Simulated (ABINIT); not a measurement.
# A GW chain in ABINIT: AlAs (F-43m), part 2 of 3

Wanted: ground state, empty states, screening and self-energy for AlAs (F-43m).

ABINIT 10.8.3; PBE and many-body steps on it, plane waves. Known limits of the many-body steps: not at the basis limit; screening head approximate; coarse k mesh.

So far. Step 2 (Ground state): The gap is indirect, with the least direct gap 0.61 eV higher.

## 3. Bands along the symmetry lines

Level of this step: DFT, PBE with spin-orbit coupling, plane waves, norm-conserving pseudopotentials (ABINIT).

The cheap functional maps the bands first; the places of the edges decide which points the dearer methods must see.

Input file run.abi:

```
acell 3*1.0 Angstrom
rprim 
  -0.000000000000 2.830400000000 2.830400000000
  2.830400000000 0.000000000000 2.830400000000
  2.830400000000 2.830400000000 0.000000000000
ntypat 2
znucl 13 33
natom 2
typat 1 2
xred 
  0.000000000000 0.000000000000 0.000000000000
  0.250000000000 0.250000000000 0.250000000000
pp_dirpath "pseudos"
pseudos "Al.upf, As.upf"
ecut 44
nspinor 2
iscf -2
irdden 1
kptopt 0
nkpt 26
kpt 
  0.00000000 0.00000000 0.00000000
  -0.12500000 -0.12500000 0.00000000
  -0.25000000 -0.25000000 0.00000000
  -0.37500000 -0.37500000 0.00000000
  -0.50000000 -0.50000000 0.00000000
  -0.46875000 -0.46875000 0.06250000
  -0.43750000 -0.43750000 0.12500000
  -0.40625000 -0.40625000 0.18750000
  -0.37500000 -0.37500000 0.25000000
  -0.37500000 0.00000000 0.37500000
  -0.28125000 0.00000000 0.28125000
  -0.18750000 0.00000000 0.18750000
  -0.09375000 0.00000000 0.09375000
  0.00000000 0.00000000 0.00000000
  0.00000000 0.00000000 0.12500000
  0.00000000 0.00000000 0.25000000
  0.00000000 0.00000000 0.37500000
  -0.00000000 -0.00000000 0.50000000
  -0.12500000 -0.06250000 0.43750000
  -0.25000000 -0.12500000 0.37500000
  -0.37500000 -0.18750000 0.31250000
  -0.50000000 -0.25000000 0.25000000
  -0.50000000 -0.31250000 0.18750000
  -0.50000000 -0.37500000 0.12500000
  -0.50000000 -0.43750000 0.06250000
  -0.50000000 -0.50000000 0.00000000
istwfk *1
nband 42
nbdbuf 6
tolwfr 1e-08
nstep 40
prtwf 0
prtvol 0
indata_prefix "in"
outdata_prefix "out"
tmpdata_prefix "tmp"
```

Started as:

```console
$ OMP_NUM_THREADS=1 mpirun -n 8 abinit run.abi > log
```

Numbers of over 12 decimals in the logs are rounded to 6 here.

The log of the run:

```text
.Version 10.8.3 of ABINIT. v10.8.2 released Aug 2026.

 Symmetries : space group F-4 3 m (#216); Bravais cF (face-center cubic)
[... echo of the input left out ...]
== DATASET  1 ==================================================================
-   mpi_nproc: 8, omp_nthreads: 1 (-1 if OMP is not activated)

--- !DatasetInfo
iteration_state: {dtset: 1, }
dimensions: {natom: 2, nkpt: 26, mband: 42, nsppol: 1, nspinor: 2, nspden: 1, mpw: 4314, }
cutoff_energies: {ecut:  44.0, pawecutdg:  -1.0, }
electrons: {nelect:   2.60000000E+01, charge:   0.00000000E+00, occopt:   1.00000000E+00, tsmear:   1.00000000E-02, }

 Real(R)+Recip(G) space primitive vectors, cartesian coordinates (Bohr,Bohr^-1):
 R(1)=  0.0000000  5.3486808  5.3486808  G(1)= -0.0934810  0.0934810  0.0934810
 R(2)=  5.3486808  0.0000000  5.3486808  G(2)=  0.0934810 -0.0934810  0.0934810
 R(3)=  5.3486808  5.3486808  0.0000000  G(3)=  0.0934810  0.0934810 -0.0934810
 Unit cell volume ucvol=  3.0603426E+02 bohr^3
 Angles (23,13,12)=  6.00000000E+01  6.00000000E+01  6.00000000E+01 degrees

 getcut: wavevector=  0.0000  0.0000  0.0000  ngfft=  48  48  48
         ecut(hartree)=     44.000   => boxcut(ratio)=   2.12514

--- Pseudopotential description ------------------------------------------------
- Al Generated using ONCVPSP code by D. R. Hamann
- 13.00000   3.00000  180423                  znucl, zion, pspdat
12 -101130 2 -1 1876                          pspcod,pspxc,lmax,lloc,mmax
     nproj     2     3     2     0
     spin-orbit psp
        nprojso     4     3     0
  pspatm : epsatm=    4.08388406
         --- l  ekb(1:nproj) -->
             0    0.728459    5.126852
             1    7.297014    0.832643    0.000200
             2   -2.770545   -0.637717
  spin-orbit 1    0.234230   -0.014006    0.008835   -0.000023
  spin-orbit 2    0.000885   -0.000331    0.000127
 pspatm: atomic psp has been read  and splines computed

- As Generated using ONCVPSP code by D. R. Hamann
- 33.00000  23.00000  180506                  znucl, zion, pspdat
12 -101130 2 -1 1358                          pspcod,pspxc,lmax,lloc,mmax
     nproj     2     2     2     0
     spin-orbit psp
        nprojso     4     3     0
  pspatm : epsatm=   24.77999478
         --- l  ekb(1:nproj) -->
             0   -2.349565    4.037528
[...]
spin-orbit 1    0.215873    0.096617   -0.000767   -0.000075
  spin-orbit 2    0.018130    0.013569   -0.000026
 pspatm: atomic psp has been read  and splines computed

--------------------------------------------------------------------------------

================================================================================
 prteigrs : about to open file out_EIG
 Non-SCF case, kpt    1 (  0.00000  0.00000  0.00000), residuals and eigenvalues=
  1.80E-09  5.25E-09  2.42E-09  2.32E-09  3.68E-09  7.77E-09  2.27E-09  7.63E-09
[...]
Non-SCF case, kpt    2 ( -0.12500 -0.12500  0.00000), residuals and eigenvalues=
[...]
7.79E-05  2.03E-04
[...]
Non-SCF case, kpt    3 ( -0.25000 -0.25000  0.00000), residuals and eigenvalues=
[...]
7.42E-04  1.38E-03
[...]
Non-SCF case, kpt   25 ( -0.50000 -0.43750  0.06250), residuals and eigenvalues=
[...]
Non-SCF case, kpt   26 ( -0.50000 -0.50000  0.00000), residuals and eigenvalues=
[...]
5.3971E-01  5.3971E-01  5.4469E-01  5.4469E-01  5.9577E-01  5.9577E-01
  6.2815E-01  6.2816E-01  6.2885E-01  6.2885E-01  6.4291E-01  6.4315E-01

--- !ResultsGS
iteration_state: {dtset: 1, }
comment   : Summary of ground state results
lattice_vectors:
- [ -0.0000000,   5.3486808,   5.3486808, ]
- [  5.3486808,   0.0000000,   5.3486808, ]
- [  5.3486808,   5.3486808,   0.0000000, ]
lattice_lengths: [   7.56418,    7.56418,    7.56418, ]
lattice_angles: [ 60.000,  60.000,  60.000, ] # degrees, (23, 13, 12)
lattice_volume:   3.0603426E+02
convergence: {deltae:  0.000E+00, res2:  0.000E+00, residm:  9.946E-09, diffor:  0.000E+00, }
etotal    :  -3.07561681E+02
entropy   :   0.00000000E+00
fermie    :   1.66598242E-01
cartesian_stress_tensor: null
pressure_GPa: null
xred      :
- [  0.0000E+00,   0.0000E+00,   0.0000E+00, Al]
- [  2.5000E-01,   2.5000E-01,   2.5000E-01, As]
cartesian_forces: null
force_length_stats: {min: null, max: null, mean: null, }

 Integrated electronic density in atomic spheres:
 ------------------------------------------------
 Atom  Sphere_radius  Integrated_density
[...]
================================================================================

 ----iterations are completed or convergence reached----

 Mean square residual over all n,k,spin=   51.457E-10; max=  99.460E-10
 reduced coordinates (array xred) for    2 atoms
       0.000000000000      0.000000000000      0.000000000000
       0.250000000000      0.250000000000      0.250000000000

 cartesian coordinates (angstrom) at end:
    1      0.000000     0.000000     0.000000
    2      1.415200     1.415200     1.415200
 length scales=  1.889726125908  1.889726125908  1.889726125908 bohr
              =  1.000000000000  1.000000000000  1.000000000000 angstroms
 prteigrs : about to open file out_EIG
 Eigenvalues (hartree) for nkpt=  26  k points:
 kpt#   1, nband= 42, wtk=  1.00000, kpt=  0.0000  0.0000  0.0000 (reduced coord)
[...]
kpt#   2, nband= 42, wtk=  1.00000, kpt= -0.1250 -0.1250  0.0000 (reduced coord)
[...]
kpt#   3, nband= 42, wtk=  1.00000, kpt= -0.2500 -0.2500  0.0000 (reduced coord)
[...]
kpt#  25, nband= 42, wtk=  1.00000, kpt= -0.5000 -0.4375  0.0625 (reduced coord)
[...]
0.66650    0.66671
 kpt#  26, nband= 42, wtk=  1.00000, kpt= -0.5000 -0.5000  0.0000 (reduced coord)
[...]
0.08538    0.08538    0.21574    0.21574    0.24753    0.24753    0.53971    0.53971
   0.54469    0.54469    0.59577    0.59577    0.62815    0.62816    0.62885    0.62885
   0.64291    0.64315

== END DATASET(S) ==============================================================
================================================================================

 -outvars: echo values of variables after computation  --------
            nband          42
             nkpt          26
          spgroup         216
 [... the other variables as echoed above ...]

 Calculation completed.
```

It took 70 s on 8 MPI ranks of Intel Xeon Platinum 8259CL at 2.50GHz (Skylake/Cascade Lake), shared host; peak memory 0.75 GiB.

This step gave:

- gap: 1.337 eV
- k of the valence top: 0, 0, 0
- k of the conduction bottom: -0.5, -0.5, 0
- least direct gap: 1.949 eV

The gap is 1.337 eV, as in the run before at this level.

The electronic bands at the labelled points (eV, zero at the top of the highest filled band):

| point | band 23 | band 24 | band 25 | band 26 | band 27 | band 28 | band 29 | band 30 |
| --- | --- | --- | --- | --- | --- | --- | --- | --- |
| Γ | 0.00 | 0.00 | 0.00 | 0.00 | 1.95 | 1.95 | 4.17 | 4.17 |
| halfway | -1.51 | -1.51 | -1.37 | -1.37 | 2.49 | 2.49 | 3.68 | 3.68 |
| X | -2.33 | -2.33 | -2.21 | -2.21 | 1.34 | 1.34 | 2.20 | 2.20 |
| halfway | -2.85 | -2.79 | -2.17 | -2.17 | 1.69 | 1.70 | 2.91 | 2.95 |
| U | -3.56 | -3.47 | -1.90 | -1.90 | 2.14 | 2.15 | 4.85 | 4.91 |
| jump to K | -3.56 | -3.47 | -1.90 | -1.90 | 2.14 | 2.15 | 4.85 | 4.91 |
| halfway | -2.14 | -2.06 | -0.56 | -0.55 | 3.59 | 3.63 | 4.85 | 4.89 |
| Γ | 0.00 | 0.00 | 0.00 | 0.00 | 1.95 | 1.95 | 4.17 | 4.17 |
| halfway | -0.67 | -0.67 | -0.49 | -0.49 | 2.52 | 2.52 | 4.80 | 4.80 |
| L | -1.01 | -1.01 | -0.84 | -0.84 | 2.04 | 2.04 | 4.58 | 4.58 |
| halfway | -2.83 | -2.75 | -1.66 | -1.62 | 3.54 | 3.60 | 4.15 | 4.16 |
| W | -3.35 | -3.22 | -2.92 | -2.91 | 4.23 | 4.23 | 5.50 | 5.60 |
| halfway | -2.85 | -2.76 | -2.63 | -2.62 | 2.40 | 2.40 | 3.29 | 3.33 |
| X | -2.33 | -2.33 | -2.21 | -2.21 | 1.34 | 1.34 | 2.20 | 2.20 |

## 4. Empty states on the mesh, 4×4×4 mesh, 220 bands

The sums over transitions need many empty states on a uniform mesh; this step solves for them.

Input file run.abi:

```
acell 3*1.0 Angstrom
rprim 
  -0.000000000000 2.830400000000 2.830400000000
  2.830400000000 0.000000000000 2.830400000000
  2.830400000000 2.830400000000 0.000000000000
ntypat 2
znucl 13 33
natom 2
typat 1 2
xred 
  0.000000000000 0.000000000000 0.000000000000
  0.250000000000 0.250000000000 0.250000000000
pp_dirpath "pseudos"
pseudos "Al.upf, As.upf"
ecut 44
nspinor 2
ngkpt 4 4 4
nshiftk 1
shiftk 0 0 0
kptopt 1
chksymbreak 0
iscf -2
irdden 1
istwfk *1
nband 220
nbdbuf 20
tolwfr 1e-09
nstep 60
prtvol 0
indata_prefix "in"
outdata_prefix "out"
tmpdata_prefix "tmp"
```

The log of the run:

```text
.Version 10.8.3 of ABINIT. v10.8.2 released Aug 2026.

 Symmetries : space group F-4 3 m (#216); Bravais cF (face-center cubic)
[... echo of the input left out ...]
== DATASET  1 ==================================================================
-   mpi_nproc: 8, omp_nthreads: 1 (-1 if OMP is not activated)

--- !DatasetInfo
iteration_state: {dtset: 1, }
dimensions: {natom: 2, nkpt: 8, mband: 220, nsppol: 1, nspinor: 2, nspden: 1, mpw: 4314, }
cutoff_energies: {ecut:  44.0, pawecutdg:  -1.0, }
electrons: {nelect:   2.60000000E+01, charge:   0.00000000E+00, occopt:   1.00000000E+00, tsmear:   1.00000000E-02, }

 Real(R)+Recip(G) space primitive vectors, cartesian coordinates (Bohr,Bohr^-1):
 R(1)=  0.0000000  5.3486808  5.3486808  G(1)= -0.0934810  0.0934810  0.0934810
 R(2)=  5.3486808  0.0000000  5.3486808  G(2)=  0.0934810 -0.0934810  0.0934810
 R(3)=  5.3486808  5.3486808  0.0000000  G(3)=  0.0934810  0.0934810 -0.0934810
 Unit cell volume ucvol=  3.0603426E+02 bohr^3
 Angles (23,13,12)=  6.00000000E+01  6.00000000E+01  6.00000000E+01 degrees

 getcut: wavevector=  0.0000  0.0000  0.0000  ngfft=  48  48  48
         ecut(hartree)=     44.000   => boxcut(ratio)=   2.12514

--- Pseudopotential description ------------------------------------------------
- Al Generated using ONCVPSP code by D. R. Hamann
- 13.00000   3.00000  180423                  znucl, zion, pspdat
12 -101130 2 -1 1876                          pspcod,pspxc,lmax,lloc,mmax
     nproj     2     3     2     0
     spin-orbit psp
        nprojso     4     3     0
  pspatm : epsatm=    4.08388406
         --- l  ekb(1:nproj) -->
             0    0.728459    5.126852
             1    7.297014    0.832643    0.000200
             2   -2.770545   -0.637717
  spin-orbit 1    0.234230   -0.014006    0.008835   -0.000023
  spin-orbit 2    0.000885   -0.000331    0.000127
 pspatm: atomic psp has been read  and splines computed

- As Generated using ONCVPSP code by D. R. Hamann
- 33.00000  23.00000  180506                  znucl, zion, pspdat
12 -101130 2 -1 1358                          pspcod,pspxc,lmax,lloc,mmax
     nproj     2     2     2     0
     spin-orbit psp
        nprojso     4     3     0
  pspatm : epsatm=   24.77999478
         --- l  ekb(1:nproj) -->
             0   -2.349565    4.037528
[...]
spin-orbit 1    0.215873    0.096617   -0.000767   -0.000075
  spin-orbit 2    0.018130    0.013569   -0.000026
 pspatm: atomic psp has been read  and splines computed

--------------------------------------------------------------------------------

================================================================================
 prteigrs : about to open file out_EIG
 Non-SCF case, kpt    1 (  0.00000  0.00000  0.00000), residuals and eigenvalues=
  4.62E-10  5.97E-10  1.02E-10  2.76E-10  1.24E-10  1.39E-10  1.34E-10  3.80E-10
  3.45E-11  1.60E-10  3.06E-11  6.19E-11  3.96E-11  1.04E-10  4.98E-11  6.70E-10
  4.31E-11  2.66E-10  3.02E-10  7.21E-10  2.50E-10  4.18E-10  2.56E-10  3.17E-10
[...]
3.99E-05  6.10E-05  4.12E-04  2.13E-04
 -6.5996E+00 -6.5996E+00 -4.6430E+00 -4.6430E+00 -4.4584E+00 -4.4584E+00
 -4.4584E+00 -4.4584E+00 -1.1168E+00 -1.1168E+00 -1.1168E+00 -1.1168E+00
 -1.0903E+00 -1.0903E+00 -1.0900E+00 -1.0900E+00 -1.0900E+00 -1.0900E+00
[...]
3.2359E+00  3.2359E+00  3.2359E+00  3.2359E+00  3.2359E+00  3.2359E+00
  3.2803E+00  3.2803E+00  3.2803E+00  3.2803E+00  3.2803E+00  3.2805E+00
  3.3281E+00  3.3283E+00  3.3302E+00  3.3310E+00
 prteigrs : prtvol=0 or 1, do not print more k-points.

--- !ResultsGS
iteration_state: {dtset: 1, }
comment   : Summary of ground state results
lattice_vectors:
- [ -0.0000000,   5.3486808,   5.3486808, ]
- [  5.3486808,   0.0000000,   5.3486808, ]
- [  5.3486808,   5.3486808,   0.0000000, ]
lattice_lengths: [   7.56418,    7.56418,    7.56418, ]
lattice_angles: [ 60.000,  60.000,  60.000, ] # degrees, (23, 13, 12)
lattice_volume:   3.0603426E+02
convergence: {deltae:  0.000E+00, res2:  0.000E+00, residm:  9.987E-10, diffor:  0.000E+00, }
etotal    :  -3.07561681E+02
entropy   :   0.00000000E+00
fermie    :   1.66598242E-01
cartesian_stress_tensor: null
pressure_GPa: null
xred      :
- [  0.0000E+00,   0.0000E+00,   0.0000E+00, Al]
- [  2.5000E-01,   2.5000E-01,   2.5000E-01, As]
cartesian_forces: null
force_length_stats: {min: null, max: null, mean: null, }

 Integrated electronic density in atomic spheres:
 ------------------------------------------------
 Atom  Sphere_radius  Integrated_density
[...]
================================================================================

 ----iterations are completed or convergence reached----

 Mean square residual over all n,k,spin=   44.985E-11; max=  99.866E-11
 reduced coordinates (array xred) for    2 atoms
       0.000000000000      0.000000000000      0.000000000000
       0.250000000000      0.250000000000      0.250000000000

 cartesian coordinates (angstrom) at end:
    1      0.000000     0.000000     0.000000
    2      1.415200     1.415200     1.415200
 length scales=  1.889726125908  1.889726125908  1.889726125908 bohr
              =  1.000000000000  1.000000000000  1.000000000000 angstroms
 prteigrs : about to open file out_EIG
 Eigenvalues (hartree) for nkpt=   8  k points:
 kpt#   1, nband=220, wtk=  0.01563, kpt=  0.0000  0.0000  0.0000 (reduced coord)
[...]
3.15486    3.15486    3.15486    3.15486    3.23591    3.23591    3.23591    3.23591
   3.23591    3.23591    3.28029    3.28029    3.28029    3.28030    3.28031    3.28049
   3.32807    3.32828    3.33016    3.33096
 prteigrs : prtvol=0 or 1, do not print more k-points.

== END DATASET(S) ==============================================================
================================================================================

 -outvars: echo values of variables after computation  --------
            nband         220
             nkpt           8
          spgroup         216
 [... the other variables as echoed above ...]

 Calculation completed.
```

Wall time 3.2 min (8 MPI ranks); peak memory 1 GiB; 25 min of CPU time.

This step gave:

- gap: 1.337 eV
- k of the valence top: 0, 0, 0
- k of the conduction bottom: 0.5, 0.5, 0
- least direct gap: 1.949 eV
- k points computed: 8
- lowest point of the top converged band, above the valence top: 77.3397 eV

On this mesh the gap is 1.337 eV.

## 5. Screening, 4×4×4 mesh, 200 bands, screening to 149.7 eV

The RPA dielectric matrix is built and inverted for each q.

This step: RPA screening on PBE with spin-orbit coupling, plane waves, norm-conserving pseudopotentials.

Edit run.abi of step 4 so:

```diff
@@ -21,10 +21,11 @@
 chksymbreak 0
-iscf -2
-irdden 1
 istwfk *1
-nband 220
-nbdbuf 20
-tolwfr 1e-09
-nstep 60
-prtvol 0
+occopt 1
+irdwfk 1
+optdriver 3
+nband 200
+ecuteps 5.5
+inclvkb 0
+awtr 1
+symchi 1
 indata_prefix "in"
```

The log of the run:

```text
.Version 10.8.3 of ABINIT. v10.8.2 released Aug 2026.

 Symmetries : space group F-4 3 m (#216); Bravais cF (face-center cubic)
[... echo of the input left out ...]
== DATASET  1 ==================================================================
-   mpi_nproc: 8, omp_nthreads: 1 (-1 if OMP is not activated)

--- !DatasetInfo
iteration_state: {dtset: 1, }
dimensions: {natom: 2, nkpt: 8, mband: 200, nsppol: 1, nspinor: 2, nspden: 1, mpw: 4314, }
cutoff_energies: {ecut:  44.0, pawecutdg:  -1.0, }
electrons: {nelect:   2.60000000E+01, charge:   0.00000000E+00, occopt:   1.00000000E+00, tsmear:   1.00000000E-02, }

 SCREENING: Calculation of the susceptibility and dielectric matrices

 Based on a program developped by R.W. Godby, V. Olevano, G. Onida, and L. Reining.
 Incorporated in ABINIT by V. Olevano, G.-M. Rignanese, and M. Torrent.
.Using double precision arithmetic ; gwpc =  8

[... cell and pseudopotentials left out ...]
--------------------------------------------------------------------------------

 ==== K-mesh for the wavefunctions ====
 Number of points in the irreducible wedge :     8
[... list of points left out ...]
 Together with 24 symmetry operations and time-reversal symmetry
 yields    64 points in the full Brillouin Zone.

 ==== Q-mesh for the screening function ====
 Number of points in the irreducible wedge :     8
[... list of points left out ...]
 Together with 24 symmetry operations and time-reversal symmetry
 yields    64 points in the full Brillouin Zone.

 setmesh: FFT mesh size selected  =    30x   30x   30
          total number of points  =        27000

 vcoul_init : cutoff-mode = AUXILIARY_FUNCTION
 q-points for optical limit:   1
     1)      0.000010    0.000020    0.000030

- screening: taking advantage of time-reversal symmetry
- Maximum band index for partially occupied states nbvw = 26
- Remaining bands to be divided among processors   nbcw = 174
- Number of bands treated by each node ~21

 Number of electrons calculated from density =   26.0000; Expected =   26.0000
 average of density, n =  0.084958
 r_s =    1.4111
 omega_plasma =   28.1162 [eV]

 calculating chi0 at frequencies [eV] :
  1    0.000000E+00    0.000000E+00
  2    0.000000E+00    2.811624E+01

--------------------------------------------------------------------------------
  q-point number  1        q = ( 0.000000, 0.000000, 0.000000) [r.l.u.]
--------------------------------------------------------------------------------
[... chi0 elements left out ...]
 For q-point:  0.000010 0.000020 0.000030
  dielectric constant =  16.6252
  dielectric constant without local fields =  18.6929

  Average fulfillment of the sum rule on Im[epsilon] for q-point    1 :     40.47  [%]
[... wings left out ...]
  q-point number  2        q = ( 0.250000, 0.000000, 0.000000) [r.l.u.]
--------------------------------------------------------------------------------
[... chi0 elements left out ...]
  Average fulfillment of the sum rule on Im[epsilon] for q-point    2 :     45.36  [%]

 [... 6 further q-points ...]
```

Run time: 3.9 min. Hardware: 8 MPI ranks; peak memory 3.6 GiB; 31 min of CPU time.

Numbers from this step:

```yaml
eps_infinity_with_local_fields_on_this_mesh_along_the_program_s_q_direction: 16.63
the_same_without_local_fields: 18.69
plasma_frequency: 28.12 eV
plane_waves_in_the_screening_matrix: 169
```

Local fields lower ε∞ by 11 %. On a Γ-centred mesh this coarse the value itself is usually too large, while a short band sum pulls it down.

[end of part 2 of 3]

[Paths, hosts, dates, memory and timing lines, banners, echoed tables and standing remarks are left out of the program output.]

[Logs are printed without paths, hosts, clocks, repeated set-up lines and the standing remarks that a program may print on its own settings, such as how far it seeks lower states.]

[Runs of the session that timed out or met a known fault of the program may be left out.]

[Hosts, paths, dates, database ids (printed as entryN), source tags and the programs' standing remarks are cut or masked in the printed files.]

[G0W0 gaps are taken among the corrected bands and points alone; a level outside them can change the order at an edge.]

[Where the unnamed code stands beside ABINIT at settings called matched, ABINIT's density can come from a denser mesh and the files from another edition; pairs whose starting gaps differed by over 0.03 eV were left out, so agreement reads better than it is.]
